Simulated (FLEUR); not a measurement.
## Magnetic state of GdS from several starts

Does GdS prefer parallel or opposed moments?

Main program and level: FLEUR MaX-R8.1; LDA (VWN) with U = 4.02 eV, J = 0.7 eV on Gd f; all-electron FLAPW, Dirac cores, scalar-relativistic bands.

## Step 1: The structure

It takes space group Fm-3m (No. 225, cubic). The conventional cell has a = 5.591 Å, b = 5.591 Å, c = 5.591 Å, α = 90.00°, β = 90.00°, γ = 90.00°. Gd has 6 S at 2.80 Å nearest. Nearest to S lie 6 Gd at 2.80 Å. Farther neighbours and most contacts between anions are not listed.

The cell comes from a database of computed structures and need not be the stable phase.

## Step 2: Order 1, typed as ferro +

The parallel start is the test of whether parallel moments hold. The U counters the self-interaction that shrinks the moments of a localised shell.

The file n_mmp_mat seeds the f occupations with whole cubic orbitals by Hund's first rule, so that the U acts from the first pass. inpgen writes inp.xml from crystal.txt; cutoffs, mixing, functional, smearing and local orbitals are then set in the file. The k list default-1 (kpts.xml, not shown) is a Γ-centred 6×6×6 mesh; where the ranks do not divide the number of points, some are split in two of half the weight.

Input file inp.xml:

```
<?xml version="1.0" encoding="UTF-8" standalone="no"?>
<fleurInput fleurInputVersion="0.39">
   <comment>
      GdS
   </comment>
   <calculationSetup>
      <cutoffs Kmax="3.69" Gmax="11.1" GmaxXC="11.1" numbands="0"/>
      <scfLoop itmax="130" minDistance="0.0001" maxIterBroyd="15" imix="Anderson" alpha="0.05" precondParam="0.0" spinf="2.0" sdNocoIR="T"/>
      <coreElectrons ctail="T" frcor="F" kcrel="0" coretail_lmax="0"/>
      <xcFunctional name="vwn" relativisticCorrections="F"/>
      <magnetism jspins="2"/>
      <soc l_soc="F" theta="0.0" phi="0.0" spav="F"/>
      <expertModes spex="0" secvar="F"/>
      <geometryOptimization l_f="F" forcealpha="1.0" forcemix="BFGS" epsdisp="0.00001" epsforce="0.00001"/>
      <ldaU l_linMix="F" mixParam="0.05" spinf="1.0"/>
   </calculationSetup>
   <cell>
      <bzIntegration valenceElectrons="24.0" mode="hist" fermiSmearingEnergy="0.00293995">
         <kPointListSelection listName="default-1"/>
         <xi:include xmlns:xi="http://www.w3.org/2001/XInclude" href="kpts.xml"> </xi:include>
      </bzIntegration>
      <xi:include xmlns:xi="http://www.w3.org/2001/XInclude" href="sym.xml"> </xi:include>
      <bulkLattice scale="1.0">
         <bravaisMatrix>
            <row-1>    0.0000000000000000     5.2829153233779733     5.2829153233779733</row-1>
            <row-2>    5.2829153233779733     0.0000000000000000     5.2829153233779733</row-2>
            <row-3>    5.2829153233779733     5.2829153233779733     0.0000000000000000</row-3>
         </bravaisMatrix>
      </bulkLattice>
   </cell>
   <atomSpecies>
      <species name="Gadolinium7.000" element="Gd" atomicNumber="64">
         <mtSphere radius="2.8" gridPoints="925" logIncrement="0.014"/>
         <atomicCutoffs lmax="10" lnonsphr="8"/>
         <electronConfig flipSpins="F">
            <coreConfig>(1s1/2) (2s1/2) (2p1/2) (2p3/2) (3s1/2) (3p1/2) (3p3/2) (4s1/2) (3d3/2) (3d5/2) (4p1/2) (4p3/2) (4d3/2) (4d5/2)</coreConfig>
            <valenceConfig>(5s1/2) (5p1/2) (5p3/2) (6s1/2) (4f5/2) (4f7/2) (5d3/2) (5d5/2)</valenceConfig>
            <stateOccupation state="(4f5/2)" spinUp="2.5" spinDown="0.5"/>
            <stateOccupation state="(4f7/2)" spinUp="4.0" spinDown="0.0"/>
            <stateOccupation state="(5d3/2)" spinUp="0.4" spinDown="0.0"/>
            <stateOccupation state="(5d5/2)" spinUp="0.6" spinDown="0.0"/>
         </electronConfig>
         <energyParameters s="6" p="6" d="5" f="4"/>
         <ldaU l="3" U="4.02" J="0.7" l_amf="F"/>
         <lo type="SCLO" l="0" n="5" eDeriv="0"/>
         <lo type="SCLO" l="1" n="5" eDeriv="0"/>
      </species>
      <species name="Sulfur (S)" element="S" atomicNumber="16">
         <mtSphere radius="2.03" gridPoints="671" logIncrement="0.017"/>
         <atomicCutoffs lmax="8" lnonsphr="6"/>
         <electronConfig flipSpins="F">
            <coreConfig>(1s1/2) (2s1/2) (2p1/2) (2p3/2)</coreConfig>
            <valenceConfig>(3s1/2) (3p1/2) (3p3/2)</valenceConfig>
            <stateOccupation state="(3p1/2)" spinUp="0.666667" spinDown="0.666667"/>
            <stateOccupation state="(3p3/2)" spinUp="1.333333" spinDown="1.333333"/>
         </electronConfig>
         <energyParameters s="3" p="3" d="3" f="4"/>
      </species>
   </atomSpecies>
   <atomGroups>
      <atomGroup species="Gadolinium7.000">
         <relPos label="                   1">.0000000000 .0000000000 .0000000000</relPos>
         <force calculate="T" relaxXYZ="TTT"/>
      </atomGroup>
      <atomGroup species="Sulfur (S)">
         <relPos label="                   2">1.000/2.000 1.000/2.000 1.000/2.000</relPos>
         <force calculate="T" relaxXYZ="TTT"/>
      </atomGroup>
   </atomGroups>
   <output dos="F" band="F" slice="F">
      <bandDOS minEnergy="-.5*Htr" maxEnergy="0.5*Htr" sigma="0.015" storeEVData="T"/>
      <plotting iplot="0" polar="F">
         <plot TwoD="T" vec1="  1.0  0.0  0.0" vec2="  0.0  1.0  0.0" vec3="  0.0  0.0  1.0" zero="  0.0  0.0  0.0" file="plot"/>
      </plotting>
      <moessbauerParams electricFieldGradient="F" isomerShift="F" coreHyperfine="F" valenceHyperfine="F"/>
   </output>
</fleurInput>
```

Input file crystal.txt:

```
GdS
&input film=F cartesian=F /
0.00000000000  2.79559839630  2.79559839630
2.79559839630  0.00000000000  2.79559839630
2.79559839630  2.79559839630  0.00000000000
1.8897261246
1.0 1.0 1.0

2
64 0.00000000000  0.00000000000  0.00000000000 : 7.000
16 0.50000000000  0.50000000000  0.50000000000

&kpt div1=6 div2=6 div3=6 gamma=T /
```

Command:

```
$ OMP_NUM_THREADS=1 inpgen -f crystal.txt > inpgen.log  # inp.xml is then edited as shown
$ OMP_NUM_THREADS=1 mpirun -n 4 fleur_MPI > fleur.log
```

Output:

```text
Welcome to FLEUR        (www.flapw.de)
      MaX-Release 8.1          (www.max-centre.eu)

 ========== k-point set info ==========
 Selected k-point list: default-1
 k-point list type: mesh
 6 x 6 x 6
 Number of k points: 16

 ------------Calculation Setup---------------------------
 Number of MPI-tasks      :            4
 Number of PE/node        :            4
 Number of OMP-threads    :            1
 k-points in parallel     :            4
 pe's per k-point         :            1
 No of k-point loops      :            4
 Eigenvalue solver        :       lapack
 Number of basis functions:          274
 Approximate size of matrices (H+S) per k-point:         0.001 GB
 --------------------------------------------------------
 Iteration:     1   Distance:      22.12900114 me/bohr^3
 Iteration:     2   Distance:      21.04708532 me/bohr^3
 Iteration:     3   Distance:       6.84276228 me/bohr^3
 Iteration:     4   Distance:       4.79585173 me/bohr^3
 Iteration:     5   Distance:       2.65327989 me/bohr^3
 Iteration:     6   Distance:       1.29952076 me/bohr^3
 Iteration:     7   Distance:       0.69509252 me/bohr^3
 Iteration:     8   Distance:       0.26901918 me/bohr^3
 Iteration:     9   Distance:       0.22836425 me/bohr^3
 Iteration:    10   Distance:       0.05049931 me/bohr^3
 Iteration:    11   Distance:       0.04491461 me/bohr^3
 Iteration:    12   Distance:       0.00983975 me/bohr^3
 Iteration:    13   Distance:       0.00401547 me/bohr^3
 Iteration:    14   Distance:       0.00202118 me/bohr^3
 Iteration:    15   Distance:       0.00063149 me/bohr^3
 Iteration:    16   Distance:       0.00061301 me/bohr^3
 Iteration:    17   Distance:       0.00048932 me/bohr^3
 Iteration:    18   Distance:       0.00006425 me/bohr^3

 ********************************************************************
 Run finished successfully
 Stop message:
   all done
 ********************************************************************

--- out.xml (last complete iteration) ---
<iteration numberForCurrentRun="   18" overallNumber="   18">
         [... left out ...]
         <bandgap value="0.0456967387" units="eV"/>
         <sumValenceSingleParticleEnergies value="-3.2906268411" units="Htr"/>
         <FermiEnergy value="0.3705991751" units="Htr"/>
         <valenceDensity>
            <mtCharges spin="1">
               <mtCharge atomType="1" total="11.5719510" s="1.0688390" p="2.9969189" d="0.5192520" f="6.9806593"/>
               <mtCharge atomType="2" total="2.0137546" s="0.6877777" p="1.2973881" d="0.0271192" f="0.0012124"/>
            </mtCharges>
            <mtCharges spin="2">
               <mtCharge atomType="1" total="4.5646999" s="1.0620314" p="2.9747357" d="0.4157328" f="0.1058419"/>
               <mtCharge atomType="2" total="2.0442760" s="0.6920034" p="1.3266715" d="0.0244994" f="0.0009302"/>
            </mtCharges>
            <spinDependentCharge spin="1" total="15.5169956" interstitial="1.9312901" mtSpheres="13.5857055"/>
            <spinDependentCharge spin="2" total="8.4830044" interstitial="1.8740285" mtSpheres="6.6089759"/>
            <totalCharge value="24.0000000000"/>
         </valenceDensity>
         [... left out ...]
         <allElectronCharges>
            <spinDependentCharge spin="1" total="43.5169956" interstitial="1.9314057" mtSpheres="41.5855900"/>
            <spinDependentCharge spin="2" total="36.4830044" interstitial="1.8741454" mtSpheres="34.6088590"/>
            <totalCharge value="79.9999999879"/>
         </allElectronCharges>
         <magneticMomentsInMTSpheres units="muBohr">
            <globalMagMoment atomType="1" vec="0.00000   0.00000   7.00725"/>
            <localMagMoment atomType="1" vec="0.00000   0.00000   7.00725"/>
            <globalMagMoment atomType="2" vec="0.00000   0.00000  -0.03052"/>
            <localMagMoment atomType="2" vec="0.00000   0.00000  -0.03052"/>
         </magneticMomentsInMTSpheres>
         <moessbauerParams unitsHFF="kG" unitsIS="e/bohr^3" unitsEFG="Htr/bohr^2">
         </moessbauerParams>
         <totalEnergy value="   -11671.1918218844" units="Htr">
            <sumOfEigenvalues value="    -7156.8650603495">
               <coreElectrons value="-7153.5744335084"/>
               <valenceElectrons value="-3.2906268411"/>
            </sumOfEigenvalues>
            <densityCoulombPotentialIntegral value="-19492.0336511177"/>
            <densityEffectivePotentialIntegral value="-19846.6304763172"/>
            <chargeDenXCDenIntegral value="-267.3253167826"/>
            <FockExchangeEnergyValence value="0.0000000000"/>
            <FockExchangeEnergyCore value="0.0000000000"/>
            <atomTypeDependentContributions atomType="1">
               <electronNucleiInteractionDifferentMTs value="13838.0603586275"/>
               <MadelungTerm value="-30.5821215770"/>
            </atomTypeDependentContributions>
            <atomTypeDependentContributions atomType="2">
               <electronNucleiInteractionDifferentMTs value="469.9038836167"/>
               <MadelungTerm value="-9.4935173059"/>
            </atomTypeDependentContributions>
            <dftUCorrection value="-0.4247856164"/>
            <tkbTimesEntropy value="0.0004972092"/>
            <freeEnergy value="-11671.1923190936"/>
            <extrapolationTo0K value="-11671.1920704890"/>
         </totalEnergy>
         <ldaUDensityMatrix>
            <densityMatrixFor spin="1" atomType="1" uIndex="1" l="3" U="4.02000000" J="0.70000000">
               (+0.99810,+0.00000) (+0.00000,+0.00000) (+0.00000,+0.00000) (+0.00000,+0.00000) (+0.00179,+0.00000) (+0.00000,+0.00000) (+0.00000,+0.00000)
               (+0.00000,+0.00000) (+0.99531,+0.00000) (+0.00000,+0.00000) (+0.00000,+0.00000) (+0.00000,+0.00000) (+0.00048,+0.00000) (+0.00000,+0.00000)
               (+0.00000,+0.00000) (+0.00000,+0.00000) (+0.99718,+0.00000) (+0.00000,+0.00000) (+0.00000,+0.00000) (+0.00000,+0.00000) (+0.00179,+0.00000)
               (+0.00000,+0.00000) (+0.00000,+0.00000) (+0.00000,+0.00000) (+0.99948,+0.00000) (+0.00000,+0.00000) (+0.00000,+0.00000) (+0.00000,+0.00000)
               (+0.00179,+0.00000) (+0.00000,+0.00000) (+0.00000,+0.00000) (+0.00000,+0.00000) (+0.99718,+0.00000) (+0.00000,+0.00000) (+0.00000,+0.00000)
               (+0.00000,+0.00000) (+0.00048,+0.00000) (+0.00000,+0.00000) (+0.00000,+0.00000) (+0.00000,+0.00000) (+0.99531,+0.00000) (+0.00000,+0.00000)
               (+0.00000,+0.00000) (+0.00000,+0.00000) (+0.00179,+0.00000) (+0.00000,+0.00000) (+0.00000,+0.00000) (+0.00000,+0.00000) (+0.99810,+0.00000)
            </densityMatrixFor>
            <densityMatrixFor spin="2" atomType="1" uIndex="1" l="3" U="4.02000000" J="0.70000000">
               (+0.01737,+0.00000) (+0.00000,+0.00000) (+0.00000,+0.00000) (+0.00000,+0.00000) (+0.00654,+0.00000) (+0.00000,+0.00000) (+0.00000,+0.00000)
               (+0.00000,+0.00000) (+0.01034,+0.00000) (+0.00000,+0.00000) (+0.00000,+0.00000) (+0.00000,+0.00000) (-0.00142,+0.00000) (+0.00000,+0.00000)
               (+0.00000,+0.00000) (+0.00000,+0.00000) (+0.01399,+0.00000) (+0.00000,+0.00000) (+0.00000,+0.00000) (+0.00000,+0.00000) (+0.00654,+0.00000)
               (+0.00000,+0.00000) (+0.00000,+0.00000) (+0.00000,+0.00000) (+0.02244,+0.00000) (+0.00000,+0.00000) (+0.00000,+0.00000) (+0.00000,+0.00000)
               (+0.00654,+0.00000) (+0.00000,+0.00000) (+0.00000,+0.00000) (+0.00000,+0.00000) (+0.01399,+0.00000) (+0.00000,+0.00000) (+0.00000,+0.00000)
               (+0.00000,+0.00000) (-0.00142,+0.00000) (+0.00000,+0.00000) (+0.00000,+0.00000) (+0.00000,+0.00000) (+0.01034,+0.00000) (+0.00000,+0.00000)
               (+0.00000,+0.00000) (+0.00000,+0.00000) (+0.00654,+0.00000) (+0.00000,+0.00000) (+0.00000,+0.00000) (+0.00000,+0.00000) (+0.01737,+0.00000)
            </densityMatrixFor>
         </ldaUDensityMatrix>
         <ldaUDensityMatrixConvergence>
            <distance spin="1" distance="0.000000"/>
            <distance spin="2" distance="0.000000"/>
         </ldaUDensityMatrixConvergence>
         <densityConvergence units="me/bohr^3">
            <chargeDensity spin="1" distance="0.0000386933"/>
            <chargeDensity spin="2" distance="0.0000304378"/>
            <overallChargeDensity distance="0.0000642550"/>
            <spinDensity distance="0.0000268059"/>
         </densityConvergence>
      </iteration>
```

Elapsed: 6.7 s, on 4 MPI ranks of Intel Xeon 6975P-C (Granite Rapids), shared host; peak memory 0.25 GiB; 26 s of CPU time.

Numbers from this step:

```
free energy                                                       : -317589.3221 eV
program's band gap on this mesh (in a metal only a level spacing) : 0.04570 eV
magnetization                                                     : 7.034 μB
final state                                                       : ferromagnetic
largest moment                                                    : 7.007 μB
```

After 18 cycles the largest moment stands at 7.01 μB.

[end of part 1 of 2]

[Logs and program files are shortened in this print: banners, set-up blocks, solver, clock and traceback lines can be left out without a mark of their own.]

[Logs are printed without paths, hosts, clocks, repeated set-up lines and the standing remarks that a program may print on its own settings, such as how far it seeks lower states.]

[Hosts, paths, dates, database ids (printed as entryN), source tags and the programs' standing remarks are cut or masked in the printed files.]

[Where a cell is said to come from a database of computed structures, the database is the Materials Project.]
